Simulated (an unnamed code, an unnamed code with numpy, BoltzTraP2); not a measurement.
# SnO2 (Cassiterite): band edges, effective masses and transport, part 3 of 4

Wanted: the gap, valleys, effective masses and constant-relaxation-time transport of SnO2 (Cassiterite).

unnamed code; DFT LDA, scalar-relativistic, plane waves, PAW.

So far, gap on the ground-state mesh (eV): step 2 (a first look on a coarse mesh) 1.13; step 3 (relaxing the atoms, k-mesh 6×6×8, smearing width 0.02 eV) 1.11; step 5 (k-mesh 6×6×8, smearing width 0.01 eV, other band count) 1.11.

## 6. Transport from the interpolated bands

The bands are interpolated by star functions and summed on a fine mesh. With rigid bands and one relaxation time τ, the Seebeck coefficient is free of τ and the conductivities scale with it.

This step: DFT LDA, scalar-relativistic, plane waves, PAW (unnamed code with numpy post-processing).

This step gave:

```
hole density-of-states mass at 300 K     : 1.44 m_e, all valleys
electron density-of-states mass at 300 K : 0.193 m_e, all valleys; rough where light
gap used                                 : 1.112 eV
```

Rigid bands, constant relaxation time; rows that the mesh does not resolve are left out; y agrees with x. Transport, by row, the first 40 of 44 rows:

```
T (K)  doping (cm^-3, + holes)  mu - E_VBM (eV)  S x (uV/K)  S z (uV/K)  sigma/tau x (1/(Ω m s))  sigma/tau z (1/(Ω m s))  kappa_e/tau x (W/(m K s))  kappa_e/tau z (W/(m K s))  S² sigma/tau x (W/(m K² s))  S² sigma/tau z (W/(m K² s))  R_H, B along z (cm³/C)  Lorenz number (1e-8 V²/K²)  conductivity mass (m_e)  minority/majority carriers  mean S with tau ~ 1/DOS (uV/K)
  300                 -1.00e21            2.344        -7.6        -9.9                  6.80e19                  8.04e19                    4.89e14                    5.76e14                       3.92e9                       7.85e9                -0.00618                        2.39                     0.39                    1.80e-41                            -1.2
  300                 -3.00e20            1.768       -15.9       -19.5                  2.56e19                  3.14e19                    1.92e14                    2.32e14                       6.47e9                      1.20e10                  -0.021                        2.48                    0.307                    2.90e-31                            -6.8
  300                 -1.00e20            1.464       -30.2       -30.6                  1.04e19                  1.26e19                    7.54e13                    8.72e13                       9.48e9                      1.18e10                 -0.0626                        2.38                    0.254                    1.10e-25                           -12.9
  300                 -3.00e18            1.133      -195.1      -196.3                  4.02e17                  4.51e17                    2.33e12                    2.65e12                      1.53e10                      1.74e10                   -2.08                        1.94                    0.202                    1.30e-18                          -147.2
  300                 -1.00e18            1.097      -282.3        -284                  1.36e17                  1.52e17                    7.62e11                    8.58e11                      1.08e10                      1.22e10                   -6.25                        1.88                      0.2                    1.60e-17                          -228.1
  300                 -1.00e17            1.034        -477      -479.2                  1.36e16                  1.52e16                    7.54e10                    8.44e10                       3.10e9                       3.50e9                   -62.4                        1.84                    0.199                    1.90e-15                          -420.2
  300                  1.00e17           0.1569       736.4       738.3                  2.06e15                  1.48e15                    1.13e10                     8.29e9                       1.12e9                       8.06e8                    62.9                        1.85                     1.51                    1.90e-15                           681.6
  300                  1.00e18           0.0972       538.1       540.1                  2.06e16                  1.48e16                    1.13e11                    8.29e10                       5.95e9                       4.31e9                    6.29                        1.85                     1.51                    1.90e-17                           483.5
  300                  3.00e18           0.0684       443.9       445.9                  6.16e16                  4.43e16                    3.41e11                    2.49e11                      1.21e10                       8.81e9                     2.1                        1.85                     1.51                    2.10e-18                           389.4
  300                  1.00e19           0.0359       341.7       343.6                  2.05e17                  1.47e17                    1.14e12                    8.34e11                      2.39e10                      1.74e10                   0.629                        1.87                     1.52                    1.80e-19                           287.8
  300                  3.00e19           0.0036       251.1         253                  6.07e17                  4.38e17                    3.45e12                    2.53e12                      3.83e10                      2.80e10                    0.21                         1.9                     1.53                    1.70e-20                           198.8
  300                  1.00e20          -0.0404       160.5       162.4                  1.96e18                  1.42e18                    1.17e13                    8.64e12                      5.05e10                      3.74e10                  0.0629                        2.01                     1.58                    9.20e-22                           112.3
  300                  3.00e20          -0.1004        94.9        97.2                  5.46e18                  4.00e18                    3.54e13                    2.66e13                      4.92e10                      3.78e10                   0.021                        2.18                      1.7                    3.00e-23                              54
  300                  1.00e21          -0.2119        48.9        55.7                  1.54e19                  1.19e19                    1.07e14                    8.60e13                      3.70e10                      3.70e10                 0.00629                        2.33                     1.97                    1.20e-25                            18.7
  600                 -3.00e20            1.763       -33.4       -33.5                  2.58e19                  3.14e19                    3.72e14                    4.50e14                      2.87e10                      3.52e10                 -0.0209                         2.4                    0.306                    7.10e-16                           -12.9
  600                 -1.00e20            1.456         -60       -61.6                  1.03e19                  1.22e19                    1.41e14                    1.68e14                      3.69e10                      4.65e10                 -0.0626                        2.29                    0.258                    8.00e-13                           -30.3
  600                 -3.00e19            1.266      -114.3      -116.7                  3.48e18                  4.04e18                    4.39e13                    5.14e13                      4.55e10                      5.51e10                  -0.209                        2.11                     0.23                    1.10e-10                           -75.3
  600                 -1.00e19            1.162        -187      -189.5                  1.23e18                  1.41e18                    1.43e13                    1.67e13                      4.29e10                      5.05e10                  -0.628                        1.96                    0.219                     2.40e-9                          -141.6
  600                 -3.00e18            1.082      -281.5        -284                  3.77e17                  4.30e17                    4.23e12                    4.90e12                      2.99e10                      3.47e10                   -2.09                        1.88                    0.214                     3.70e-8                          -230.8
  600                 -1.00e18             1.02      -373.3      -375.9                  1.27e17                  1.44e17                    1.40e12                    1.62e12                      1.77e10                      2.04e10                   -6.28                        1.85                    0.213                     3.70e-7                          -320.6
  600                 -1.00e17           0.8981      -570.4        -573                  1.27e16                  1.44e16                    1.40e11                    1.62e11                       4.14e9                       4.74e9                   -62.8                        1.85                    0.212                     3.90e-5                          -516.8
  600                  1.00e17           0.3731       833.8       840.8                  1.81e15                  1.34e15                    2.12e10                    1.80e10                       1.26e9                       9.49e8                    63.8                        2.02                      1.7                     3.90e-5                           758.6
  600                  1.00e18            0.254       636.1       643.4                  1.81e16                  1.34e16                    1.96e11                    1.62e11                       7.33e9                       5.56e9                    6.39                        1.86                      1.7                     3.90e-7                           574.2
  600                  3.00e18           0.1969       541.6       548.9                  5.43e16                  4.02e16                    5.88e11                    4.87e11                      1.59e10                      1.21e10                    2.13                        1.86                      1.7                     4.30e-8                           479.8
  600                  1.00e19           0.1339       438.4       445.8                  1.81e17                  1.34e17                    1.96e12                    1.63e12                      3.47e10                      2.66e10                   0.639                        1.87                     1.71                     3.80e-9                           376.8
  600                  3.00e19           0.0747       345.3       352.8                  5.39e17                  4.00e17                    5.88e12                    4.89e12                      6.42e10                      4.98e10                   0.213                        1.88                     1.72                    4.10e-10                           284.1
  600                  1.00e20           0.0044       246.7       254.8                  1.76e18                  1.31e18                    1.96e13                    1.64e13                      1.07e11                      8.53e10                   0.064                        1.92                     1.75                    3.10e-11                           186.8
  600                  3.00e20          -0.0736       164.9         175                  5.01e18                  3.80e18                    5.82e13                    4.98e13                      1.36e11                      1.16e11                  0.0213                           2                     1.84                    2.30e-12                             108
  600                  1.00e21          -0.1953        93.5       109.6                  1.44e19                  1.17e19                    1.82e14                    1.65e14                      1.26e11                      1.41e11                 0.00641                        2.17                     2.08                    6.60e-14                            42.4
  900                 -3.00e20            1.755         -50       -49.8                  2.56e19                  3.11e19                    5.41e14                    6.51e14                      6.38e10                      7.71e10                 -0.0209                        2.34                    0.308                    1.40e-10                           -20.4
  900                 -1.00e20            1.443         -88       -90.1                  1.01e19                  1.20e19                    1.99e14                    2.37e14                      7.80e10                      9.76e10                 -0.0629                        2.19                    0.263                     2.30e-8                           -48.4
  900                 -3.00e19             1.24      -156.7      -159.5                  3.36e18                  3.92e18                    6.05e13                    7.14e13                      8.24e10                      9.99e10                   -0.21                        2.01                    0.238                     1.10e-6                          -109.3
  900                 -1.00e19            1.117      -237.6      -240.7                  1.17e18                  1.35e18                    2.00e13                    2.35e13                      6.59e10                      7.83e10                  -0.631                        1.91                    0.229                     1.60e-5                          -186.4
  900                 -3.00e18             1.01      -335.9      -339.1                  3.56e17                  4.11e17                    5.97e12                    7.01e12                      4.02e10                      4.73e10                    -2.1                        1.87                    0.226                     2.10e-4                          -282.4
  900                 -1.00e18           0.9205      -428.5      -431.7                  1.20e17                  1.38e17                    2.06e12                    2.39e12                      2.20e10                      2.57e10                    -6.3                        1.92                    0.225                       0.002                          -374.4
  900                 -1.00e17           0.7523      -581.3      -594.2                  1.43e16                  1.64e16                    9.01e11                    8.12e11                       4.84e9                       5.78e9                   -51.6                        6.46                        -                        0.15                            -557
  900                  1.00e17           0.6037         6.8      -145.1                  3.93e15                  3.84e15                    2.49e12                    2.36e12                       183000                     80800000                   -88.9                        69.8                        -                        0.15                          -669.7
  900                  1.00e18           0.4372       672.1       676.8                  1.61e16                  1.27e16                    8.55e11                    9.40e11                       7.28e9                       5.81e9                    5.66                        6.56                     1.89                       0.002                           204.5
  900                  3.00e18            0.352       599.9       615.1                  4.76e16                  3.72e16                    9.75e11                    9.64e11                      1.71e10                      1.41e10                    2.16                        2.45                     1.92                     2.20e-4                           472.2
  900                  1.00e19           0.2581         499       515.5                  1.58e17                  1.24e17                    2.64e12                    2.49e12                      3.94e10                      3.29e10                   0.657                        1.96                     1.92                     2.00e-5                           425.3
```

Mean of the diagonal. Table of Seebeck coefficient by p-type doping:

```
p-type doping (cm^-3)  300 K (μV/K)  600 K (μV/K)  900 K (μV/K)
               1.0e17           737           836         -43.8
               1.0e18           539           638           674
               3.0e18           445           544           605
               1.0e19           342           441           504
               3.0e19           252           348           411
               1.0e20           161           249           310
               3.0e20          95.7           168           224
               1.0e21          51.2          98.9           144
```

The density of states has structure finer than the step of the table below, so its rows give means over 0.2 eV, whole bins alone (the curve runs from -1.5 to 2.6 eV). Peaks (eV: height): -1.26: 10.4, -1.10: 8.91, -0.78: 12.6.

Table of density of states by energy, zero at the valence-band maximum; means over each step:

```
energy (eV)  density of states (states/eV/cell)
       -1.4                                6.34
       -1.2                                8.66
       -1.0                                7.75
       -0.8                                10.2
       -0.6                                2.95
       -0.4                                1.38
       -0.2                               0.568
        0.0                              0.0936
        0.2                                   0
        0.4                                   0
        0.6                                   0
        0.8                                   0
        1.0                                   0
        1.2                              0.0127
        1.4                              0.0296
        1.6                              0.0453
        1.8                              0.0632
        2.0                              0.0803
        2.2                               0.100
        2.4                               0.124
```

The hot, lightly doped rows show conduction by both carriers. Its onset is set by the gap, which a semilocal level does not get right.

Settings: bands on 10×10×16 points, 1241 star functions (5 a point), sums on 60×60×90; no shift of the gap.

The thermal density-of-states mass of electrons, 0.19 mₑ, agrees with 0.20 mₑ from the curvature and the valley count.

Wall times in the study that this comes from, which may hold more runs than are used here (LDA, SnO2, 6 atoms), all on 4 threads of Arm Neoverse V2, shared host:

| program | run | k-mesh | cutoff | dense mesh | runs | wall time |
| --- | --- | --- | --- | --- | --- | --- |
| unnamed code | SCF | 4×4×6 | 420 eV | – | 1 | 0.93 s |
| unnamed code | relaxation of atoms | 6×6×8 | 420 eV | – | 1 | 5.7 s |
| unnamed code | SCF, dense-mesh levels and bands, from a saved state | 6×6×8 | 420 eV | 10×10×16 | 1 | 5.7 s |
| unnamed code | SCF and states at listed k-points, from a saved state | 6×6×8 | 420 eV | – | 1 | 3.6 s |
| BoltzTraP2 | BoltzTraP2 interpolation and integration | – | – | 10×10×16 | 1 | 4.7 s |
| unnamed code | relaxation of atoms and states at listed k-points | 6×6×8 | 420 eV | – | 6 | 4.1 to 6.9 s each |
| unnamed code | DFPT phonons | 6×6×8 | 420 eV | – | 1 | 72 s |

[end of part 3 of 4]

[Launcher and loader lines and one remark on files are left out of these logs.]

[Logs are printed without paths, hosts, clocks, repeated set-up lines and the standing remarks that a program may print on its own settings, such as how far it seeks lower states.]

[Hosts, paths, dates, database ids (printed as entryN), source tags and the programs' standing remarks are cut or masked in the printed files.]
